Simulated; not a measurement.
# C_Zn in ZnS (F-43m), charge +1, part 2 of 2

One charge state (+1) of a substitutional impurity in ZnS (F-43m), run in a cell of 54 host atoms with 1 Zn taken out and 1 C put in.

Plane-wave PAW DFT, r2SCAN; relaxation and single points of a defect supercell at fixed charge in a uniform background.

So far: Starting point; Relaxation, r2SCAN.

## (2) Relaxation, r2SCAN (continued)

Level of this step: plane-wave PAW DFT, r2SCAN; relaxation of all atoms of a defect supercell at fixed charge in a uniform background; PAW set soft_1.

Relaxation path:

| step | energy less that of the first step (eV) | largest force component (eV/Å) |
| --- | --- | --- |
| 1 | 0.0000 | 1.3387 |
| 2 | -1.3171 | 0.8304 |
| 3 | -1.8140 | 0.2577 |
| 4 | -1.8734 | 0.1662 |
| 5 | -1.8852 | 0.1331 |
| 6 | -1.9040 | 0.2784 |
| 7 | -1.9716 | 0.7469 |
| 8 | -2.2782 | 0.9818 |
| 9 | -2.3763 | 0.8517 |
| 10 | -2.1538 | 1.9347 |
| 11 | -2.4290 | 0.5274 |
| 12 | -2.4768 | 0.1536 |
| 13 | -2.4658 | 0.1058 |
| 14 | -2.4845 | 0.0598 |
| 15 | -2.4801 | 0.0801 |
| 16 | -2.4849 | 0.0221 |
| 17 | -2.4854 | 0.0082 |

Relaxation steps 10, 13, 15 were tried and not accepted.

The atoms that moved most (Å, from the sites as typed, ahead of the random displacement, the mean shift of all atoms taken out):

| atom | dx | dy | dz | length |
| --- | --- | --- | --- | --- |
| C47 | 0.393 | -0.361 | -0.361 | 0.644 |
| S22 | 0.358 | 0.186 | 0.186 | 0.444 |
| S28 | -0.144 | 0.154 | -0.354 | 0.412 |
| S24 | -0.144 | -0.354 | 0.154 | 0.412 |
| S4 | -0.046 | 0.088 | 0.089 | 0.133 |
| Zn11 | -0.122 | 0.028 | 0.028 | 0.128 |
| Zn5 | -0.027 | 0.019 | 0.120 | 0.124 |
| Zn9 | -0.027 | 0.120 | 0.019 | 0.124 |

The largest force component ends at 0.0082 eV/Å, within the tolerance of 0.02 eV/Å. The energy fell by 2.49 eV, counted from the randomly displaced start.

Neighbours of C47 at the end:

| atom | distance (Å) |
| --- | --- |
| S28 | 1.785 |
| S24 | 1.785 |
| S22 | 1.787 |
| S40 | 3.084 |
| Zn29 | 3.318 |
| Zn25 | 3.321 |
| Zn35 | 3.321 |
| Zn43 | 3.814 |
| Zn53 | 3.816 |

Among the atoms that came to bonding distance: S22–C47 1.79 Å (from 2.33); S24–C47 1.78 Å (from 2.33); S28–C47 1.78 Å (from 2.33).

## (3) Levels and charges at this geometry

The relaxed structure is kept and the sampling changed to a 2×2×2 shifted mesh. This run also reports how far each state near the gap is spread, and the spin density at the nuclei.

The sampling is now a 2×2×2 shifted mesh.

Input file qp1_M1.point/input.yaml:

```yaml
crystal:
  checkpoint: "../qp1_M1.relax.run"
  host: checkpoint
total_charge: 1
basis:
  ecutwfc: 500
  xc_grid: 2
hamiltonian:
  xc: r2scan
  pseudopotentials: { kind: paw, paw: { folder: soft_1 } }
kpoints:
  mp_grid: { grid: [2, 2, 2], shift: [0.5, 0.5, 0.5] }
magnetization:
  spin_polarized: true
  initial_magnetization: 1
  spin_locking: { lock_magnetization: hard }
scf:
  occupations: { method: fermi_dirac, width: 0.01 }
  max_iter: 80
output:
  forces: true
  eigenvalues: true
  charged_corrections:
    epsilon: 6.09
    static_epsilon: 9.21
    defect_position: [0.666667, 0.333333, 0.666667]
  eigenstates: { localisation: true }
  populations: true
  efg: {}
checkpoint:
  read: "../qp1_M1.relax.run"
  write: "../qp1_M1.point.run"
  compress: false
  write_wavefunctions: false
  write_every: 100000
```

The run is started by

```console
dft run input.yaml --threads 4 --pin off --max-ram 15073MiB --backend cpu --events-out ev --progress --plain --runs-dir out
```

Numbers of over 12 decimals in the logs are rounded to 6 here.

Log:

```text
[...]
crystal.checkpoint: the structure is that of <dir>, a `relax` run, at its step 17: its result, under r2scan at a charge of 1 e; 54 atoms read, 0 with a starting moment; crystal.structure_sha256 for this input is
[...]
Crystal: 54 atoms, lattice volume = 1057.178 Å³
Basis set: ecut = 500 eV, 26813 PW (Γ), exchange–correlation on 180×180×180 points (8 copies of the dense FFT grid, shifted against one another)
Bands: 293, of which v1, the nominal top of the filled ones, is band 239 counted from 1 (238 counted from 0)
Symmetry: 1 space group operations
[...]
k-points: 4 of 8 (time reversal used)
[...]
Stability of the state it starts from, as read at its close in the collinear treatment: not read, because the mixer in use, unlike msr1, does not test its closes by its own steps (another_mixer); its run was given moments
Starting moments: Σ|m| = 1 μB on 54 of 54 sites; this step starts from the density that it was given
[...]
SCF iter  11: F=-111229.300084 eV  HF=-111229.300084 eV  |F-HF|=1.09e-8  |Δ(HF+E_count)|=   2.30e-9  Δρ=8.92e-7 (↑8.92e-7 ↓8.88e-7)  dr2=2.50e-8  dr2_τ=4.00e-10  dr2_m=7.14e-10  M=1.000 μB ∫|m|=1.233 μB  ethr=1.88e-11  ⟨swp⟩=4.2  Hψ=6491  notcnv=0
SCF 1 converged in 11 iterations: F = -111229.300084 eV  dr2 = 2.50e-8
[...]
this state was not tested for a lower state beside it, because the mixer in use, unlike msr1, does not test its closes by its own steps (another_mixer; see scf.mixing.algorithm and scf.lower_state_search)
SCF converged after 11 iterations
Magnetization: 1.0000 μB (239.0000 up, 238.0000 down)
Absolute magnetization: 1.2383 μB (∫|ρ↑−ρ↓|, with the PAW one-centre terms)
[...]
Per-site moments (μB) at R_I (Å): [(-3.8043053670769646e-5, 0.959097), (0.00698674, 0.951421), (-3.282432303975324e-5, 0.956458), [... 51 left out ...]
Free energy (F): -111229.300084 eV
[...]
Internal energy: -111229.300084 eV  (E = F + TS)
E sigma→0 (E₀):  -111229.300084 eV
Fermi energy:    6.960340 (↑ 7.038599, ↓ 6.568417) eV
[...]
--- Forces (eV/Å), atoms counted from 1 ---
  atom   1  Zn     0.02360549     0.01951079     0.02028560
  atom   2  S     -0.01080192    -0.02569190    -0.04125416
  [... 19 atoms left out ...]
  atom  22  S     -0.09496697    -0.12455273    -0.12240608
  [... 1 atom left out ...]
  atom  24  S      0.04394840     0.14681120    -0.02331438
  [... 3 atoms left out ...]
  atom  28  S      0.04442379    -0.02125073     0.15006690
  [... 8 atoms left out ...]
  atom  37  Zn     0.03467896     0.00012032     0.03784678
  [... 2 atoms left out ...]
  atom  40  S      0.04691289    -0.04962735    -0.04954380
  atom  41  Zn     0.02783617     0.01450550     0.03301339
  [... 1 atom left out ...]
  atom  43  Zn     0.01493883     0.00960960     0.02305782
  [... 3 atoms left out ...]
  atom  47  C     -0.09945674     0.00280654     0.00089280
  [... 3 atoms left out ...]
  atom  51  Zn     0.03488839     0.03848476    -0.00066678
  [... 1 atom left out ...]
  atom  53  Zn     0.01321919     0.02303277     0.00893947
  [... 1 atom left out ...]
  max |Σ_I F_I| component: 2.05e-3 eV/Å
--- PAW observables at the nuclei: V_zz in 10²¹ V/m², potentials from the cell's mean, atoms counted from 1 ---
  [... 42 lines on atoms farther from the defect left out ...]
  atom  22  S  V_zz =   +19.130623   η = 0.2411   by run symmetry: allowed
            electrostatic potential = -1631.387010 V   contact ρ = 19867.747990 e/Å³   contact ρ_s (e/Å³): all electrons +0.035653, valence +0.048926
  [... 2 lines on atoms farther from the defect left out ...]
  atom  24  S  V_zz =   +18.826641   η = 0.2232   by run symmetry: allowed
[...]
atom  28  S  V_zz =   +18.831176   η = 0.2237   by run symmetry: allowed
[...]
atom  37  Zn V_zz =    +6.912682   η = 0.6160   by run symmetry: allowed
[...]
atom  40  S  V_zz =    -6.527304   η = 0.0304   by run symmetry: allowed
[...]
atom  41  Zn V_zz =    +6.927723   η = 0.5587   by run symmetry: allowed
[...]
atom  43  Zn V_zz =    +5.609892   η = 0.7648   by run symmetry: allowed
[...]
atom  47  C  V_zz =    -3.700724   η = 0.0075   by run symmetry: allowed
[...]
atom  51  Zn V_zz =    +6.899586   η = 0.6174   by run symmetry: allowed
[...]
atom  53  Zn V_zz =    +5.657806   η = 0.7546   by run symmetry: allowed
[...]
--- Charged-cell corrections in eV (Makov–Payne, q = +1.000 e, ε = 6.090 of the electrons, 9.210 with the ions) ---
[...]
E_corr1          = +0.335193  (monopole, q²α_M/2εL)
  F Makov-Payne    = n/a  (the rows are of the electrons' constant alone; dft place-levels tells what screens the charge)
[...]
--- Band table (eV; the first three rows and the last of 8) ---
[...]
[... further k-points left out ...]
--- Löwdin populations: 54 sites ---
  site symbol       q [e]    m [muB]
     0     Zn     10.6702    -0.0000
     1      S      7.1185     0.0089
  [... 19 atoms left out ...]
    21      S      6.3875     0.0244
  [... 1 atom left out ...]
    23      S      6.3847     0.0219
  [... 3 atoms left out ...]
    27      S      6.3846     0.0219
  [... 8 atoms left out ...]
    36     Zn     10.6900     0.0026
  [... 2 atoms left out ...]
    39      S      7.1108     0.0375
    40     Zn     10.6904     0.0023
  [... 1 atom left out ...]
    42     Zn     10.6897     0.0030
  [... 3 atoms left out ...]
    46      C      4.3478     0.7128
  [... 3 atoms left out ...]
    50     Zn     10.6900     0.0026
  [... 1 atom left out ...]
    52     Zn     10.6898     0.0030
  [... 1 atom left out ...]
  spilling = 0.010501 (of n_electrons = 477.000000)
```

Elapsed: 5.7 min, on 4 threads of Arm Neoverse V2, shared host; peak memory 8 GiB; 22 min of CPU time.

The column dr2 measures how far the density is from self-consistency, as an energy; F and HF (Harris–Foulkes) agree once it is small.

Under r2SCAN at a 2×2×2 shifted mesh the largest force component on this structure is 0.15 eV/Å, so it isn't at rest in these settings.

From eigenstates.tsv, first k-point; energies on the run's zero. The participation number counts the atoms that a state is spread over, of 54; bands count from 0.

| spin | band | energy (eV) | occupation | participation | largest share on | share |
| --- | --- | --- | --- | --- | --- | --- |
| down | 232 | 4.846 | 1.00 | 32.3 | S14 | 0.07 |
| down | 233 | 4.951 | 1.00 | 31.2 | S40 | 0.09 |
| down | 234 | 5.012 | 1.00 | 30.6 | S40 | 0.09 |
| down | 235 | 5.154 | 1.00 | 17.6 | S40 | 0.19 |
| down | 236 | 5.399 | 1.00 | 34.0 | S40 | 0.06 |
| down | 237 | 5.454 | 1.00 | 8.8 | S40 | 0.31 |
| down | 238 | 7.705 | 0.00 | 5.6 | C47 | 0.39 |
| down | 239 | 8.085 | 0.00 | 18.8 | C47 | 0.12 |
| down | 240 | 8.765 | 0.00 | 28.5 | Zn37 | 0.08 |
| down | 241 | 8.923 | 0.00 | 31.4 | S22 | 0.10 |
| down | 242 | 9.116 | 0.00 | 16.9 | Zn53 | 0.11 |
| up | 233 | 4.939 | 1.00 | 31.7 | S40 | 0.08 |
| up | 234 | 5.007 | 1.00 | 30.8 | S40 | 0.09 |
| up | 235 | 5.126 | 1.00 | 18.6 | S40 | 0.18 |
| up | 236 | 5.394 | 1.00 | 8.0 | S40 | 0.33 |
| up | 237 | 5.395 | 1.00 | 34.2 | S40 | 0.05 |
| up | 238 | 6.219 | 1.00 | 7.2 | C47 | 0.32 |
| up | 239 | 7.840 | 0.00 | 16.0 | S24 | 0.11 |
| up | 240 | 8.736 | 0.00 | 28.5 | Zn37 | 0.07 |
| up | 241 | 8.842 | 0.00 | 33.0 | S22 | 0.09 |
| up | 242 | 9.080 | 0.00 | 16.8 | Zn53 | 0.11 |
| up | 243 | 9.427 | 0.00 | 37.4 | Zn43 | 0.04 |

Under r2SCAN at the first k-point of a 2×2×2 shifted mesh, the highest filled state is spin up, spread over 7 of 54 atoms, and the lowest empty one, 1.49 eV above it, is spin down, spread over 6 of 54 atoms.

Valence electrons by atom (Löwdin), nearest atoms first, with the excess over far atoms of the same element, which can also hold differences between inequivalent host sites (the log counts sites from 0):

| atom | distance from the centre (Å) | electrons | excess |
| --- | --- | --- | --- |
| C47 | 0.65 | 4.348 | - |
| S22 | 1.92 | 6.388 | -0.734 |
| S28 | 1.97 | 6.385 | -0.737 |
| S24 | 1.97 | 6.385 | -0.737 |
| S40 | 2.43 | 7.111 | -0.011 |
| Zn43 | 3.77 | 10.690 | 0.019 |
| Zn53 | 3.77 | 10.690 | 0.019 |
| Zn51 | 3.81 | 10.690 | 0.019 |

The largest moments in the atoms' spheres: C47 0.41, S40 0.02, Zn35 0.01, Zn25 0.01, Zn29 0.01, S22 0.01 μB.

Isotropic hyperfine couplings from the contact spin densities (Fermi contact term with core polarisation, no dipolar part), the largest:

| atom | isotope | distance from the centre (Å) | contact spin density (e/Å³) | A (MHz) |
| --- | --- | --- | --- | --- |
| C47 | 13C | 0.65 | 1.13 | 189.1 |
| Zn29 | 67Zn | 3.82 | 0.715 | 29.7 |
| Zn35 | 67Zn | 3.85 | 0.704 | 29.2 |
| Zn25 | 67Zn | 3.85 | 0.702 | 29.2 |
| S40 | 33S | 2.43 | 0.363 | 18.5 |
| Zn43 | 67Zn | 3.77 | 0.146 | 6.1 |
| Zn53 | 67Zn | 3.77 | 0.145 | 6.0 |
| S2 | 33S | 5.78 | 0.0994 | 5.1 |
| S16 | 33S | 5.78 | 0.0993 | 5.1 |
| S4 | 33S | 5.77 | 0.0969 | 4.9 |

From the caveats of place-levels on the r2SCAN run of this state at a 2×2×2 shifted mesh, each cut to its opening words:

- charge +1 (1 μB): its alignment with the host at atomic sites is doubtful: the mean over the far sites moves by -0.0750 eV from their farther parts to their nearer, more than [...]
- charge +1 (1 μB): the far atoms show a dipole or second moment of the defect's charge, for which the correction takes or leaves out 0.072 eV: further moments aren't read, and [...]
- charge +1 (1 μB): its sublattices stand up to 0.0156 Å off the host's, which by the two runs' forces adds about +0.01 eV to its energy against the host's, and moves the band [...]
- charge +1 (1 μB): flagged: stability check not made

## (4) What came out

- charge: +1
- total moment: 1.00 μB, locked in the input
- energy gained in the first finished relaxation of this state as set up: 2.49 eV, from the randomly displaced start
- largest displacement from the ideal sites: 0.64 Å
- neighbours of C47: S 1.78, S 1.78, S 1.79, S 3.08, Zn 3.32, Zn 3.32, Zn 3.32 Å
- correction by place-levels, image charge and alignment (r2SCAN): 0.06 eV
- move of C47 off its site: 0.64 Å
- highest filled state at the first k-point: spin up, spread over 7 of 54 atoms
- lowest empty state at the first k-point: 1.49 eV above it, spin down, spread over 6 of 54 atoms

What this shows: At charge +1 the cell relaxes by 2.49 eV from its start (a figure that depends in part on that start) in its first finished relaxation; after the last one (r2SCAN) atoms stand up to 0.64 Å from the ideal sites; at the first k-point the highest filled state is spread over 7 of 54 atoms and the lowest empty one lies 1.49 eV above it. place-levels (r2SCAN) holds charge +1 at 1 μB, and puts (+2/+1) at 0.35 eV and (+1/0) at 1.73 eV (no change of the lowest state) above the valence top, with a gap of 2.70 eV. The energy fell by 2.485 eV from the randomly displaced start; against the sites as typed, C47 ends farthest off, by 0.64 Å, once the mean shift is taken out. C47 ends 0.65 Å from where it was put, so the defect's name tells the start alone. Against a neutral run at the same places, place-levels reads the difference in charge as narrow (0.98 Å where it is widest against the cell, wide from 1.62 Å); the carrier so read can be that of either run. Limits: r2SCAN makes the gap too small and tends to spread out bound carriers; force components of up to 0.15 eV/Å remain in a run at the final settings.

[Logs are printed without paths, hosts, clocks, repeated set-up lines and the standing remarks that a program may print on its own settings, such as how far it seeks lower states.]

[Hosts, paths, dates, database ids (printed as entryN), source tags and the programs' standing remarks are cut or masked in the printed files.]

[A defect's name tells the site on which it was built; relaxed atoms can leave that site.]

[For some hosts the program warned that the k-mesh of the response run may be too coarse for force constants and the static dielectric constant; such warnings are not shown here.]
